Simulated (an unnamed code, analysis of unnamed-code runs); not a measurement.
# V_O in Na2WO4 (Fd-3m), charge +1, part 2 of 2

One charge state (+1) of a vacancy in Na2WO4 (Fd-3m), run in a cell of 56 host atoms with 1 O taken out.

unnamed code; plane-wave PAW DFT, r2SCAN; relaxation and single points of a defect supercell at fixed charge in a uniform background.

So far: The starting structure; Relaxation, r2SCAN.

## Step 3: Single point

Level of this step: plane-wave PAW DFT, r2SCAN; single point of a charged defect supercell on the structure relaxed with r2SCAN (unnamed code).

This run also reports how far each state near the gap is spread, and the spin density at the nuclei.

File qp1_M1.point/input.yaml:

```yaml
crystal:
  checkpoint: "../qp1_M1.relax_smeared.run"
  host: checkpoint
total_charge: 1
basis:
  ecutwfc: 500
  xc_grid: 2
hamiltonian:
  xc: r2scan
kpoints:
  mp_grid: { grid: [1, 1, 1] }
magnetization:
  spin_polarized: true
  initial_magnetization: 1
  spin_locking: { lock_magnetization: hard }
scf:
  occupations: { method: fermi_dirac, width: 0.01 }
  max_iter: 60
output:
  forces: true
  eigenvalues: true
  charged_corrections:
    epsilon: 2.87
    static_epsilon: 6.09
    defect_position: [0.386654, 0.386654, 0.386654]
  eigenstates: { localisation: true }
  populations: true
  efg: {}
  band_densities: [{ bands: [v1, v1] }, { bands: [c1, c1] }]
  write_density: true
  write_potential: true
  volumetric_format: npy
checkpoint:
  read: "../qp1_M1.relax_smeared.run"
  write: "../qp1_M1.point.run"
  compress: false
  write_wavefunctions: false
  write_every: 100000
```

Started as:

```
> dft run input.yaml --threads 4 --pin off --max-ram 7536MiB --backend cpu --events-out ev --progress --plain --runs-dir out
```

Numbers of over 12 decimals in the logs are rounded to 6 here.

What it wrote:

```text
[...]
crystal.checkpoint: the structure is that of <dir>, a `relax` run, at its step 6: its result, under r2scan at a charge of 1 e; 55 atoms read, 0 with a starting moment; crystal.structure_sha256 for this input is
W: output.efg is read without spin–orbit coupling, which moves field gradients at and beside such atoms by some per cent and up to a factor of two; PAW files take it under magnetization.noncollinear and magnetization.spin_orbit
[...]
Crystal: 55 atoms, lattice volume = 750.778 Å³
Basis set: ecut = 500 eV, 19093 PW (Γ), exchange–correlation on 144×144×144 points (8 copies of the dense FFT grid, shifted against one another)
Bands: 276, of which v1, the nominal top of the filled ones, is band 221 counted from 1 (220 counted from 0)
Symmetry: 1 space group operations
[...]
k-points: 1
[...]
Stability of the state it starts from, as read at its close in the collinear treatment: not read, because the mixer in use, unlike msr1, does not test its closes by its own steps (another_mixer); its run was given moments
Starting moments: Σ|m| = 1 μB on 55 of 55 sites; this step starts from the density that it was given
[...]
SCF iter   1: F=—  HF=-124673.873526 eV  |F-HF|=—  |Δ(HF+E_count)|=         —  Δρ=6.11e-7 (↑6.11e-7 ↓5.92e-7)  dr2=1.79e-8  dr2_τ=1.26e-10  dr2_m=4.38e-12  M=1.000 μB ∫|m|=1.144 μB  β_m=1.20  ethr=1.28e-11  ⟨swp⟩=3.0  Hψ=1339  notcnv=0
[...]
SCF iter   2: F=-124673.873526 eV  HF=-124673.873526 eV  |F-HF|=3.29e-9  |Δ(HF+E_count)|=  6.98e-10  Δρ=3.82e-7 (↑3.77e-7 ↓3.82e-7)  dr2=6.88e-9  dr2_τ=1.26e-10  dr2_m=1.14e-12  M=1.000 μB ∫|m|=1.144 μB  ethr=4.05e-12  ⟨swp⟩=7.0  Hψ=2603  notcnv=0
SCF 1 converged in 2 iterations: F = -124673.873526 eV  dr2 = 6.88e-9
[...]
this state was not tested for a lower state beside it, because the mixer in use, unlike msr1, does not test its closes by its own steps (another_mixer; see scf.mixing.algorithm and scf.lower_state_search)
SCF converged after 2 iterations
Magnetization: 1.0000 μB (221.0000 up, 220.0000 down)
Absolute magnetization: 1.1463 μB (∫|ρ↑−ρ↓|, with the PAW one-centre terms)
[...]
Per-site moments (μB) at R_I (Å): [(0.000277982, 0.939097), (-1.4749280270815193e-5, 0.975319), (6.830944170649591e-5, 0.971214), [... 52 left out ...]
Free energy (F): -124673.873526 eV
[...]
Internal energy: -124673.873526 eV  (E = F + TS)
E sigma→0 (E₀):  -124673.873526 eV
Fermi energy:    5.906534 (↑ 6.520226, ↓ 5.512066) eV
[...]
--- Forces (eV/Å), atoms counted from 1 ---
  atom   1  Na    -0.00098452     0.00004255    -0.00034104
  atom   2  Na    -0.00033038    -0.00149612    -0.00050489
  [... 2 atoms left out ...]
  atom   5  Na     0.00068692     0.00028380     0.00120302
  [... 3 atoms left out ...]
  atom   9  Na     0.00032659    -0.00016854     0.00002615
  [... 14 atoms left out ...]
  atom  24  W     -0.00063930     0.00041503    -0.00102366
  [... 1 atom left out ...]
  atom  26  O     -0.00196780    -0.00185424     0.00047400
  [... 2 atoms left out ...]
  atom  29  O      0.00023800    -0.00068058    -0.00068818
  [... 4 atoms left out ...]
  atom  34  O      0.00028530    -0.00061489    -0.00206964
  [... 7 atoms left out ...]
  atom  42  O      0.00193962     0.00286759     0.00322674
  [... 4 atoms left out ...]
  atom  47  O      0.00314086     0.00217106     0.00393854
  [... 4 atoms left out ...]
  atom  52  O      0.00408542     0.00384962     0.00110077
  [... 3 atoms left out ...]
  max |Σ_I F_I| component: 1.24e-3 eV/Å
--- PAW observables at the nuclei: V_zz in 10²¹ V/m², potentials from the cell's mean, atoms counted from 1 ---
  atom   1  Na V_zz =    +1.386487   η = 0.4208   by run symmetry: allowed
            electrostatic potential = -980.683987 V   contact ρ = 5892.733303 e/Å³   contact ρ_s (e/Å³): all electrons +0.014534, valence +0.013838
  [... 6 lines on atoms farther from the defect left out ...]
  atom   5  Na V_zz =    +1.383171   η = 0.4227   by run symmetry: allowed
[...]
atom   9  Na V_zz =    +1.385515   η = 0.4208   by run symmetry: allowed
[...]
atom  24  W  V_zz =   +65.201255   η = 0.0009   by run symmetry: allowed
[...]
atom  26  O  V_zz =    +1.930655   η = 0.3917   by run symmetry: allowed
[...]
atom  29  O  V_zz =    +1.930721   η = 0.3921   by run symmetry: allowed
[...]
atom  34  O  V_zz =    +1.929587   η = 0.3926   by run symmetry: allowed
[...]
atom  42  O  V_zz =    +5.208199   η = 0.6161   by run symmetry: allowed
[...]
atom  47  O  V_zz =    +5.207962   η = 0.6164   by run symmetry: allowed
[...]
atom  52  O  V_zz =    +5.209372   η = 0.6168   by run symmetry: allowed
[...]
--- Charged-cell corrections in eV (Makov–Payne, q = +1.000 e, ε = 2.870 of the electrons, 6.090 with the ions) ---
[...]
E_corr1          = +0.783143  (monopole, q²α_M/2εL)
  F Makov-Payne    = n/a  (the rows are of the electrons' constant alone; dft place-levels tells what screens the charge)
[...]
--- Band table (eV) ---
[...]
--- Löwdin populations: 55 sites ---
  site symbol       q [e]    m [muB]
     0     Na      8.2450     0.0110
     1     Na      8.2436     0.0000
  [... 2 atoms left out ...]
     4     Na      8.2449     0.0110
  [... 3 atoms left out ...]
     8     Na      8.2450     0.0110
  [... 14 atoms left out ...]
    23      W     12.4162     0.8874
  [... 1 atom left out ...]
    25      O      6.7796     0.0075
  [... 2 atoms left out ...]
    28      O      6.7797     0.0075
  [... 4 atoms left out ...]
    33      O      6.7797     0.0075
  [... 7 atoms left out ...]
    41      O      6.6779    -0.0089
  [... 4 atoms left out ...]
    46      O      6.6780    -0.0089
  [... 4 atoms left out ...]
    51      O      6.6778    -0.0090
  [... 3 atoms left out ...]
  spilling = 0.004486 (of n_electrons = 441.000000)
--- Band densities, each state counted as filled ---
  window                                       electrons  max residual (eV)  cut levels
  bands: [v1, v1]                    1.000000 + 1.000000             6.7e-5           0
  bands: [c1, c1]                    1.000000 + 1.000000             2.5e-5           2
```

The job ended after 17 s (4 threads of Intel Xeon Platinum 8488C (Sapphire Rapids), shared host; peak memory 1.9 GiB; 62 s of CPU time).

From eigenstates.tsv, first k-point; energies on the run's zero. The participation number counts the atoms that a state is spread over, of 55; bands count from 0.

```csv
spin,band,energy (eV),occupation,participation,largest share on,share
down,214,3.968,1.00,14.7,O30,0.11
down,215,3.989,1.00,15.5,O40,0.11
down,216,3.990,1.00,15.5,O40,0.12
down,217,4.038,1.00,22.1,O28,0.07
down,218,4.038,1.00,22.2,O32,0.07
down,219,4.049,1.00,22.2,O51,0.06
down,220,6.970,0.00,2.3,W24,0.65
down,221,8.609,0.00,2.5,W24,0.60
down,222,8.610,0.00,2.5,W24,0.60
down,223,9.671,0.00,19.4,W17,0.11
down,224,9.780,0.00,6.9,W17,0.31
up,215,3.988,1.00,15.6,O40,0.11
up,216,3.989,1.00,15.6,O40,0.11
up,217,4.034,1.00,22.1,O53,0.07
up,218,4.034,1.00,22.2,O45,0.07
up,219,4.043,1.00,21.9,O51,0.06
up,220,4.843,1.00,2.6,W24,0.61
up,221,8.204,0.00,2.6,W24,0.58
up,222,8.204,0.00,2.6,W24,0.58
up,223,9.523,0.00,23.0,W24,0.11
up,224,9.777,0.00,6.9,W17,0.31
up,225,9.777,0.00,6.9,W18,0.32
```

Under r2SCAN at the zone centre alone, the highest filled state is spin up, spread over 3 of 55 atoms, and the lowest empty one, 2.13 eV above it, is spin down, spread over 2 of 55 atoms.

Löwdin populations of the atoms near the centre, and their excess over far atoms of the same element, which can also hold differences between inequivalent host sites (the log counts sites from 0):

| atom | distance from the centre (Å) | electrons | excess |
| --- | --- | --- | --- |
| W24 | 2.04 | 12.416 | 0.276 |
| Na1 | 2.59 | 8.245 | 0.000 |
| Na9 | 2.60 | 8.245 | 0.000 |
| Na5 | 2.60 | 8.245 | 0.000 |
| O42 | 2.98 | 6.678 | -0.091 |
| O52 | 2.99 | 6.678 | -0.091 |
| O47 | 2.99 | 6.678 | -0.091 |
| O34 | 3.11 | 6.780 | 0.011 |

The largest moments in the atoms' spheres: W24 0.20, O52 -0.01, O47 -0.01, O42 -0.01, O25 0.01, O35 0.01 μB.

Contact couplings A = (2/3) μ0 ge μB gN μN ρs / (2S h), for each element's most abundant magnetic isotope:

| atom | isotope | distance from the centre (Å) | contact spin density (e/Å³) | A (MHz) |
| --- | --- | --- | --- | --- |
| W24 | 183W | 2.04 | 57.2 | 1598.5 |
| O25 | 17O | 3.12 | 0.0609 | -5.5 |
| O34 | 17O | 3.11 | 0.0609 | -5.5 |
| O35 | 17O | 3.12 | 0.0609 | -5.5 |
| O29 | 17O | 3.11 | 0.0609 | -5.5 |
| O26 | 17O | 3.11 | 0.0608 | -5.5 |
| O31 | 17O | 3.12 | 0.0606 | -5.4 |
| O42 | 17O | 2.98 | 0.0485 | -4.4 |
| O52 | 17O | 2.99 | 0.0484 | -4.3 |
| O47 | 17O | 2.99 | 0.0483 | -4.3 |

Spin density in the ac plane at fractional y = 0.387, through the centre, with atoms of Na and O within 0.45 Å of it.

Ten even steps from '0' (-0.03 e/Å³) to '9' (0.12 e/Å³), each cell a mean:
```
1111111111111111111111111
1111111111111111111111111
1111111111111111111111111
1111111111111111111111111
1111111111111111111111111
1111111111111111111111111
1111111111111111111111111
1111111111111111211111111
1112221111111110111111111
1112221112222100111111111
1111111122333211111111111
1111111224576321111111111
1111111234799521111111111
1111111234688532111111111
1111111223455422111111111
1111111222333221111111111
1111111122222211111111111
1111111111111111111111111
1111111111111111111111111
1111111111111123211111111
1111111111111112211111111
1111111111111111111111111
1111111111111111111111111
1111111111111111111111111
```
Columns run along a (9.1 Å), rows up along c (9.1 Å). Atoms in or near the plane, at fractional coordinates: Na at (0.10, 0.37), Na at (0.63, 0.88), Na at (0.37, 0.10), Na at (0.88, 0.63), O at (0.14, 0.62), O at (0.63, 0.14), O at (0.37, 0.85), O at (0.85, 0.37), O at (0.11, 0.11), O at (0.62, 0.62), O at (0.89, 0.89).

Valence density in the ac plane at fractional y = 0.387, through the centre, with atoms of Na and O within 0.45 Å of it. It is the smooth field of the valence electrons, not physical close to the nuclei.

Ten steps, logarithmic in the rise over the least value, from '_' (0 e/Å³) to '@' (16 e/Å³), each cell a mean:
```
::::....________......______..::::..____::--====--
::..________..::--==--::__..==####==....--**##**==
::..________..==**##**--....**@@@@**....==##%%##==
..__________::==####**==....++%%%%++....--**##**--
__________..::--++**++--..__::====::____::--==--..
______........::----::..______....________......__
__..::----::::........____..::--::..______::--..__
__::==****==::..________..::==**++--..__--##%%++..
..--**####++::..________..--**%%##++::..++@@@@%%::
..--++##**==::__________..--**####++::..==%%@@##::
__..--====::..________....--==++++--..__..--==::__
____........__________....::::::::..______....____
____....____________............______..::::::..__
..==****::____________......________..::==++++--..
::##@@@@++..________________________..==**####==..
..**@@%%++__________________________..==**##**==..
__--++++::________________________....--==++==::..
____....____________________..::::::..::::::::..__
__..::::::..______________..--====--::......______
..--++++==::__..--==--..__::++##**++::..__________
::++####**--..--##%%##--..--**####++::..________..
--++####**--..--%%@@%%--..::==****==::__________..
--==++++==::__::**##**::__..::----::..________..::
------::::..____..::..________....________..::::::
```
Columns run along a (9.1 Å), rows up along c (9.1 Å). Atoms in or near the plane, at fractional coordinates: Na at (0.10, 0.37), Na at (0.63, 0.88), Na at (0.37, 0.10), Na at (0.88, 0.63), O at (0.14, 0.62), O at (0.63, 0.14), O at (0.37, 0.85), O at (0.85, 0.37), O at (0.11, 0.11), O at (0.62, 0.62), O at (0.89, 0.89).

Electrostatic potential energy in the ac plane at fractional y = 0.387, through the centre, with atoms of Na and O within 0.45 Å of it. With pseudopotentials it is smooth inside the atoms' cores, unlike the true potential.

Ten even steps from '_' (-44 eV) to '@' (11 eV), each cell a mean:
```
**##%%@@@@@@@@@@@@@@@@@@@@@@%%%%%%%%@@@@@@%%######
%%%%@@@@@@@@@@@@%%##%%@@@@%%**::::**@@@@%%==..--##
@@@@@@@@@@@@@@%%==::==@@@@%%==____==%%@@##::__::##
@@@@@@@@@@@@@@##::__--%%@@%%++....++%%@@%%==::==@@
@@@@@@@@@@@@%%%%++--**@@@@@@%%####%%@@@@@@@@%%@@@@
@@@@@@@@@@%%%%%%%%%%@@@@@@@@@@@@@@@@@@@@@@@@@@@@@@
@@@@@@@@%%%%%%%%@@@@@@@@@@@@@@@@@@@@@@@@@@%%%%%%@@
@@@@##====%%%%@@@@@@@@@@@@@@##==++%%@@@@##--::++%%
@@@@==....**@@@@@@@@@@@@@@%%--__..**@@@@**____::%%
@@@@++::::##@@@@@@@@@@@@%%%%--__::**@@@@##::__==%%
@@@@@@##%%@@@@@@@@@@@@%%%%%%##++**@@@@@@%%##**%%@@
@@@@@@@@@@@@@@@@@@@@@@%%####%%@@@@@@@@@@@@@@@@@@@@
@@@@%%%%@@@@@@@@@@@@@@%%%%%%%%@@@@@@@@@@@@@@@@@@@@
%%##====##@@@@@@@@@@@@@@%%%%@@@@@@@@@@@@##++##@@@@
%%--____++%%@@@@@@@@@@@@@@@@@@@@@@@@@@%%--..--%%@@
%%==__..**%%@@@@@@@@@@@@@@@@@@@@@@@@@@%%--..--%%@@
@@##++**%%@@@@@@@@@@@@@@@@@@@@@@@@%%%%%%##**##@@@@
@@@@@@@@@@@@@@@@@@@@@@@@@@@@@@@@@@%%%%%%@@@@@@@@@@
@@@@@@@@@@@@@@@@@@%%@@@@@@@@@@####%%%%%%@@@@@@@@@@
@@%%**++%%@@@@%%##**##%%@@@@**::::**@@@@@@@@@@@@@@
@@**....==@@@@##--__--##@@@@==....++@@@@@@@@@@@@@@
%%++..__==@@@@##..__..##@@@@##====%%@@@@@@@@@@@@%%
####++++%%@@@@%%++::==%%@@@@@@@@@@@@@@@@@@@@@@%%##
**##%%@@@@@@@@@@%%%%%%@@@@@@@@@@@@@@@@@@@@@@@@%%**
```
Columns run along a (9.1 Å; values clipped at the 3rd and 97th percentile), rows up along c (9.1 Å). Atoms in or near the plane, at fractional coordinates: Na at (0.10, 0.37), Na at (0.63, 0.88), Na at (0.37, 0.10), Na at (0.88, 0.63), O at (0.14, 0.62), O at (0.63, 0.14), O at (0.37, 0.85), O at (0.85, 0.37), O at (0.11, 0.11), O at (0.62, 0.62), O at (0.89, 0.89).

From the caveats of place-levels on the r2SCAN run of this state at the zone centre alone, each cut to its opening words:

- charge +1 (1 μB): its only k-point is the zone centre, where a defect's energies can be off by tenths of an eV or more
- charge +1 (1 μB): flagged: stability check not made

## Step 4: Outcome

```yaml
charge: +1
total_moment: 1.00 μB, locked in the input
energy_gained_in_the_first_finished_relaxation_of_this_state_as_set_up: 1.94 eV, from the randomly displaced start
largest_displacement_from_the_ideal_sites: 0.25 Å
atoms_nearest_to_the_centre: W 2.04, Na 2.59, Na 2.60, Na 2.60, O 2.98, O 2.99, O 2.99 Å
highest_filled_state_at_the_first_k_point: spin up, spread over 3 of 55 atoms
lowest_empty_state_at_the_first_k_point: 2.13 eV above it, spin down, spread over 2 of 55 atoms
largest_contact_hyperfine_coupling: 1599 MHz (183W, W24)
```

At charge +1 the cell relaxes by 1.94 eV from its start (a figure that depends in part on that start) in its first finished relaxation; after the last one (r2SCAN) atoms stand up to 0.25 Å from the ideal sites; at the first k-point the highest filled state is spread over 3 of 55 atoms and the lowest empty one lies 2.13 eV above it. place-levels (r2SCAN) holds charge +1 at 1 μB. The energy fell by 1.942 eV from the randomly displaced start; against the sites as typed, W24 ends farthest off, by 0.25 Å, once the mean shift is taken out. Against a neutral run at the same places, place-levels reads the difference in charge as narrow (0.89 Å where it is widest against the cell, wide from 1.57 Å); the carrier so read can be that of either run. What this leaves open: sampling at the zone centre alone can move energies of charged and open-shell states by tenths of an eV or more in cells of this size; r2SCAN makes the gap too small and tends to spread out bound carriers; spin–orbit coupling, which can matter with heavy atoms, is left out.

[Logs are printed without paths, hosts, clocks, repeated set-up lines and the standing remarks that a program may print on its own settings, such as how far it seeks lower states.]

[Hosts, paths, dates, database ids (printed as entryN), source tags and the programs' standing remarks are cut or masked in the printed files.]

[A defect's name tells the site on which it was built; relaxed atoms can leave that site.]

[For some hosts the program warned that the k-mesh of the response run may be too coarse for force constants and the static dielectric constant; such warnings are not shown here.]
